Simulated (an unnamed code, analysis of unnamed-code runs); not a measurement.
# The vacancy V_Br (site 2) in Li6MgBr8 (Fm-3m) at charge +1, part 2 of 2

Aim: the structure, spin and electronic states of V_Br (site 2) in Li6MgBr8 (Fm-3m) with charge +1. The model is a cell of 60 host atoms with 1 Br taken out.

unnamed code; plane-wave PAW DFT, LDA; relaxation and single points of a defect supercell at fixed charge in a uniform background.

So far: Starting point; Geometry, LDA.

**3. Single point**

Level of this step: plane-wave PAW DFT, LDA; single point of a charged defect supercell on the structure relaxed with LDA (unnamed code).

This run also reports how far each state near the gap is spread.

Input file qp1.point/input.yaml:

```yaml
crystal:
  checkpoint: "../qp1.relax_smeared.run"
  host: checkpoint
total_charge: 1
basis:
  ecutwfc: 420
  xc_grid: 2
hamiltonian:
  xc: lda
kpoints:
  mp_grid: { grid: [1, 1, 1] }
scf:
  occupations: { method: fermi_dirac, width: 0.01 }
  max_iter: 60
output:
  forces: true
  eigenvalues: true
  charged_corrections:
    epsilon: 3.52
    static_epsilon: 11.03
    defect_position: [0.25, 0.25, 0.75]
  eigenstates: { localisation: true }
  populations: true
  band_densities: [{ bands: [v1, v1] }, { bands: [c1, c1] }]
  write_density: true
  write_potential: true
  volumetric_format: npy
checkpoint:
  write: "../qp1.point.run"
  compress: false
  write_wavefunctions: false
  write_every: 100000
```

Launch:

```console
dft run input.yaml --threads 4 --pin off --max-ram 7536MiB --backend cpu --events-out ev --progress --plain --runs-dir out
```

Numbers of over 12 decimals in the logs are rounded to 6 here.

The log of the run:

```text
[...]
crystal.checkpoint: the structure is that of <dir>, a `relax` run, at its step 4: its result, under lda at a charge of 1 e; 59 atoms read, 0 with a starting moment; no density is read with it (checkpoint.read); crystal.structure_sha256 for this input is
[...]
Crystal: 59 atoms, lattice volume = 1202.730 Å³
Basis set: ecut = 420 eV, 23583 PW (Γ), exchange–correlation on 144×144×144 points (8 copies of the dense FFT grid, shifted against one another)
Bands: 223, of which v1, the nominal top of the filled ones, is band 164 counted from 1 (163 counted from 0)
Symmetry: 1 space group operations
[...]
k-points: 1
[...]
SCF iter   1: F=—  HF=-96051.659552 eV  |F-HF|=—  |Δ(HF+E_count)|=         —  Δρ=4.55e-3  dr2=2.19e-1  ethr=1.77e-3  ⟨swp⟩=9.0  Hψ=1131  notcnv=0  defer=43
[...]
SCF iter   8: F=-96051.502620 eV  HF=-96051.502620 eV  |F-HF|=3.83e-9  |Δ(HF+E_count)|=   2.29e-8  Δρ=8.39e-7  dr2=9.60e-9  ethr=3.05e-11  ⟨swp⟩=31.0  Hψ=2656  notcnv=0
SCF 1 converged in 8 iterations: F = -96051.502620 eV  dr2 = 9.60e-9
[...]
SCF converged after 8 iterations
Free energy (F): -96051.502620 eV
[...]
Internal energy: -96051.502620 eV  (E = F + TS)
E sigma→0 (E₀):  -96051.502620 eV
Fermi energy:    4.693551 eV
[...]
--- Forces (eV/Å), atoms counted from 1 ---
  atom   1  Li    -0.00007613     0.00002494     0.00060562
  atom   2  Li    -0.00012810    -0.00027860     0.00006149
  [... 4 atoms left out ...]
  atom   7  Li    -0.00011079    -0.00005260    -0.00024794
  [... 1 atom left out ...]
  atom   9  Li     0.00069400    -0.00072370    -0.00072660
  [... 3 atoms left out ...]
  atom  13  Li     0.00046747    -0.00005883     0.00028635
  [... 3 atoms left out ...]
  atom  17  Li    -0.00061419     0.00052022    -0.00035839
  [... 3 atoms left out ...]
  atom  21  Li     0.00008079     0.00089722     0.00061872
  [... 14 atoms left out ...]
  atom  36  Br     0.00059617     0.00039170    -0.00084744
  [... 4 atoms left out ...]
  atom  41  Br     0.00002264     0.00011900    -0.00037595
  [... 3 atoms left out ...]
  atom  45  Br     0.00049035    -0.00088525     0.00015545
  [... 7 atoms left out ...]
  atom  53  Br     0.00057432    -0.00074269     0.00022380
  [... 6 atoms left out ...]
  max |Σ_I F_I| component: 1.24e-6 eV/Å
--- Charged-cell corrections in eV (Makov–Payne, q = +1.000 e, ε = 3.520 of the electrons, 11.030 with the ions) ---
[...]
E_corr1          = +0.545709  (monopole, q²α_M/2εL)
  F Makov-Payne    = n/a  (the rows are of the electrons' constant alone; dft place-levels tells what screens the charge)
[...]
--- Band table (eV) ---
[...]
--- Löwdin populations: 59 sites ---
  site symbol       q [e]
     0     Li      2.4080
     1     Li      2.3959
  [... 4 atoms left out ...]
     6     Li      2.3959
  [... 1 atom left out ...]
     8     Li      2.3959
  [... 3 atoms left out ...]
    12     Li      2.3959
  [... 3 atoms left out ...]
    16     Li      2.3959
  [... 3 atoms left out ...]
    20     Li      2.3959
  [... 14 atoms left out ...]
    35     Br      7.5376
  [... 4 atoms left out ...]
    40     Br      7.5376
  [... 3 atoms left out ...]
    44     Br      7.5376
  [... 7 atoms left out ...]
    52     Br      7.5376
  [... 6 atoms left out ...]
  spilling = 0.007185 (of n_electrons = 328.000000)
--- Band densities, each state counted as filled ---
  window                                       electrons  max residual (eV)  cut levels
  bands: [v1, v1]                               2.000000             1.1e-9           1
  bands: [c1, c1]                               2.000000             1.4e-4           0
```

The job ended after 8.1 s (4 threads of Arm Neoverse V2, shared host; peak memory 1 GiB; 30 s of CPU time).

States next to the filling edge at the first k-point, on the run's own zero (eigenstates.tsv). The participation number counts the atoms that a state is spread over, of 59; bands count from 0.

| spin | band | energy (eV) | occupation | participation | largest share on | share |
| --- | --- | --- | --- | --- | --- | --- |
| both | 158 | 2.339 | 2.00 | 22.5 | Br57 | 0.08 |
| both | 159 | 2.339 | 2.00 | 17.4 | Br49 | 0.08 |
| both | 160 | 2.339 | 2.00 | 22.5 | Br39 | 0.08 |
| both | 161 | 2.587 | 2.00 | 36.0 | Br50 | 0.04 |
| both | 162 | 2.587 | 2.00 | 36.1 | Br37 | 0.04 |
| both | 163 | 2.587 | 2.00 | 36.1 | Br47 | 0.04 |
| both | 164 | 6.789 | 0.00 | 19.8 | Li2 | 0.09 |
| both | 165 | 7.422 | 0.00 | 26.8 | Mg25 | 0.08 |
| both | 166 | 8.125 | 0.00 | 49.5 | Br32 | 0.04 |
| both | 167 | 8.215 | 0.00 | 57.3 | Li21 | 0.02 |
| both | 168 | 8.215 | 0.00 | 54.5 | Li9 | 0.03 |

Under LDA at the zone centre alone, the highest filled state is spread over 36 of 59 atoms, and the lowest empty one, 4.20 eV above it, is spread over 20 of 59 atoms.

Löwdin populations of the atoms near the centre, and their excess over far atoms of the same element, which can also hold differences between inequivalent host sites (the log counts sites from 0):

| atom | distance from the centre (Å) | electrons | excess |
| --- | --- | --- | --- |
| Li2 | 2.87 | 2.396 | -0.012 |
| Li9 | 2.87 | 2.396 | -0.012 |
| Li17 | 2.88 | 2.396 | -0.012 |
| Li21 | 2.88 | 2.396 | -0.012 |
| Li7 | 2.89 | 2.396 | -0.012 |
| Li13 | 2.89 | 2.396 | -0.012 |
| Br53 | 3.67 | 7.538 | 0.003 |
| Br41 | 3.67 | 7.538 | 0.003 |

Smooth density of the highest filled band in the ac plane at fractional y = 0.250, through the centre, with atoms of Li and Br within 0.45 Å of it.

Ten even steps from '_' (-0.14 × 1e-2 Å⁻³) to '@' (1.02 × 1e-2 Å⁻³), each cell a mean:
```
::==++--::............::==**--==@@##--..............::==%%%%
##++--::................::==**%%%%++::................--**%%
==--::....................::--==--::......::::::........::==
..............................::........::==++++--::........
......................................::**@@@@@@%%==::......
....................................::==%%%%::==@@**--......
......................................--##@@++##@@++::......
......................................::==##%%%%**--........
::::........................::::::......::------::........::
++==::..................::--==**++--..................::==++
**++==--..............::--++++%%@@**--..............::==##@@
__++##==::............--++##::..##**--..............::==%%++
++@@%%==::............::++@@%%==++==::................--++==
**##++::................--**##**==::....................--==
----::......::::::........::--::::..........::::..........::
..........::==++++--::..................::--==--::..........
........::**%%@@@@%%==::..............::==******++--........
......::==%%%%::==@@**--..............--++++..--**==::......
......::--##@@++##@@++::..............::++**--==**==::......
........::==##%%%%**--................::--++**++==::........
::........::------::........::............::::::::..........
====--..................::--====::......................::--
##@@**--..............::==%%@@**==--::................::--++
..##%%==::............--**@@++..++++--..............::==**==
```
Columns run along a (10.6 Å), rows up along c (10.6 Å). Atoms in or near the plane, at fractional coordinates: Li at (0.00, 0.25), Li at (0.52, 0.75), Li at (0.98, 0.75), Li at (0.50, 0.25), Li at (0.25, 0.02), Li at (0.75, 0.50), Li at (0.25, 0.48), Li at (0.75, 0.00), Br at (0.25, 0.25), Br at (0.75, 0.75), Br at (0.75, 0.25), Br at (0.01, 0.99), Br at (0.50, 0.50), Br at (0.01, 0.50) and more.

Smooth density of the lowest empty band in the ac plane at fractional y = 0.250, through the centre, with atoms of Li and Br within 0.45 Å of it.

Ten steps, logarithmic in the rise over the least value, from '0' (0.00 × 1e-2 Å⁻³) to '9' (3.68 × 1e-2 Å⁻³), each cell a mean:
```
565246777653366431121133021124
652468888876335652000000000135
225788999987642221000000000122
367889999998865100000000000000
578999999999886322110000001221
589999999999987464310000012355
578999999999987354210000012344
478899999999876201100000001110
246789999998763101000000000010
423678999887523442000000000134
664357888765256652000010010035
366225566541465221232143123212
155300265101453344544333344544
123201354201231355554434455554
300001222100001455554333445554
310000111000002345442111134554
100000000000001234421454313443
420000000000003434313544512433
310000000000002334313545412432
210000000000001344431343213443
310000121100002455543211244554
201101233200101355554434455554
134200365101342355554433455554
156302354211464233443243234433
```
Columns run along a (10.6 Å), rows up along c (10.6 Å). Atoms in or near the plane, at fractional coordinates: Li at (0.00, 0.25), Li at (0.52, 0.75), Li at (0.98, 0.75), Li at (0.50, 0.25), Li at (0.25, 0.02), Li at (0.75, 0.50), Li at (0.25, 0.48), Li at (0.75, 0.00), Br at (0.25, 0.25), Br at (0.75, 0.75), Br at (0.75, 0.25), Br at (0.01, 0.99), Br at (0.50, 0.50), Br at (0.01, 0.50) and more.

Valence density in the ac plane at fractional y = 0.250, through the centre, with atoms of Li and Br within 0.45 Å of it. It is the smooth field of the valence electrons, not physical close to the nuclei.

Values in e/Å³, 13 rows by 16 columns, each cell a mean:
```
0.9 0.7 0.1 0.2 0.3 0.1 0.4 0.9 0.9 0.5 0.1 0.6 1.2 0.1 0.3 0.9
0.3 0.1 0.0 0.0 0.0 0.0 0.1 0.3 0.3 0.1 0.1 0.2 0.3 0.1 0.1 0.2
0.6 0.0 0.0 0.0 0.0 0.0 0.0 0.2 1.6 0.2 0.3 0.9 0.9 0.6 0.1 1.3
1.2 0.0 0.0 0.0 0.0 0.0 0.0 0.3 3.3 0.4 0.4 1.0 0.8 0.7 0.2 2.6
0.2 0.1 0.0 0.0 0.0 0.0 0.1 0.1 0.2 0.1 0.1 0.4 0.5 0.2 0.1 0.1
0.9 0.5 0.1 0.0 0.0 0.1 0.3 0.9 0.9 0.4 0.1 0.2 0.3 0.1 0.2 0.8
0.7 0.8 0.2 1.7 3.3 0.1 0.5 0.9 0.8 0.7 0.1 1.8 3.4 0.1 0.4 1.0
0.6 0.3 0.1 0.3 0.5 0.1 0.2 0.6 0.6 0.2 0.1 0.1 0.1 0.1 0.1 0.5
0.1 0.1 0.2 0.6 0.7 0.3 0.1 0.1 0.1 0.1 0.2 0.6 0.7 0.3 0.1 0.1
3.1 0.1 0.5 0.9 0.7 0.7 0.1 1.4 3.5 0.1 0.5 0.9 0.7 0.7 0.1 1.8
0.5 0.1 0.3 0.8 0.9 0.4 0.1 0.2 0.5 0.1 0.3 0.8 0.9 0.4 0.1 0.3
0.4 0.2 0.1 0.2 0.2 0.1 0.1 0.3 0.4 0.1 0.1 0.1 0.2 0.1 0.1 0.3
0.8 0.7 0.1 1.8 3.4 0.1 0.5 0.9 0.9 0.6 0.1 1.4 2.6 0.1 0.3 0.9
```
Columns run along a (10.6 Å), rows up along c (10.6 Å). Atoms in or near the plane, at fractional coordinates: Li at (0.00, 0.25), Li at (0.52, 0.75), Li at (0.98, 0.75), Li at (0.50, 0.25), Li at (0.25, 0.02), Li at (0.75, 0.50), Li at (0.25, 0.48), Li at (0.75, 0.00), Br at (0.25, 0.25), Br at (0.75, 0.75), Br at (0.75, 0.25), Br at (0.01, 0.99), Br at (0.50, 0.50), Br at (0.01, 0.50) and more.

From the caveats of place-levels on the LDA run of this state at the zone centre alone, each cut to its opening words:

- charge +1: its only k-point is the zone centre, where a defect's energies can be off by tenths of an eV or more

**4. Outcome**

```json
{"charge": "+1", "total moment": "none, the run has no spin polarisation", "energy gained in the first finished relaxation of this state as set up": "1.14 eV, from the randomly displaced start", "largest displacement from the ideal sites": "0.22 Å", "atoms nearest to the centre": "Li 2.87, Li 2.87, Li 2.88, Li 2.88, Li 2.89, Li 2.89 Å", "correction by place-levels, image charge and alignment (LDA)": "-0.06 eV", "highest filled state at the first k-point": "spread over 36 of 59 atoms", "lowest empty state at the first k-point": "4.20 eV above it, spread over 20 of 59 atoms"}
```

**Reading.** At charge +1 the cell relaxes by 1.14 eV from its start (a figure that depends in part on that start) in its first finished relaxation; after the last one (LDA) atoms stand up to 0.22 Å from the ideal sites; at the first k-point the highest filled state is spread over 36 of 59 atoms and the lowest empty one lies 4.20 eV above it. place-levels (LDA) holds charge +1 at 0 μB, and puts (+1/0) at 3.73 eV above the valence top, with a gap of 4.67 eV. The energy fell by 1.141 eV from the randomly displaced start; against the sites as typed, Li17 ends farthest off, by 0.22 Å, once the mean shift is taken out. Against a neutral run at the same places, place-levels reads the difference in charge as narrow (1.83 Å where it is widest against the cell, wide from 1.84 Å); the carrier so read can be that of either run. Keep in mind: sampling at the zone centre alone can move energies of charged and open-shell states by tenths of an eV or more in cells of this size; LDA makes the gap too small and tends to spread out bound carriers.

[Logs are printed without paths, hosts, clocks, repeated set-up lines and the standing remarks that a program may print on its own settings, such as how far it seeks lower states.]

[Hosts, paths, dates, database ids (printed as entryN), source tags and the programs' standing remarks are cut or masked in the printed files.]

[A defect's name tells the site on which it was built; relaxed atoms can leave that site.]

[For some hosts the program warned that the k-mesh of the response run may be too coarse for force constants and the static dielectric constant; such warnings are not shown here.]
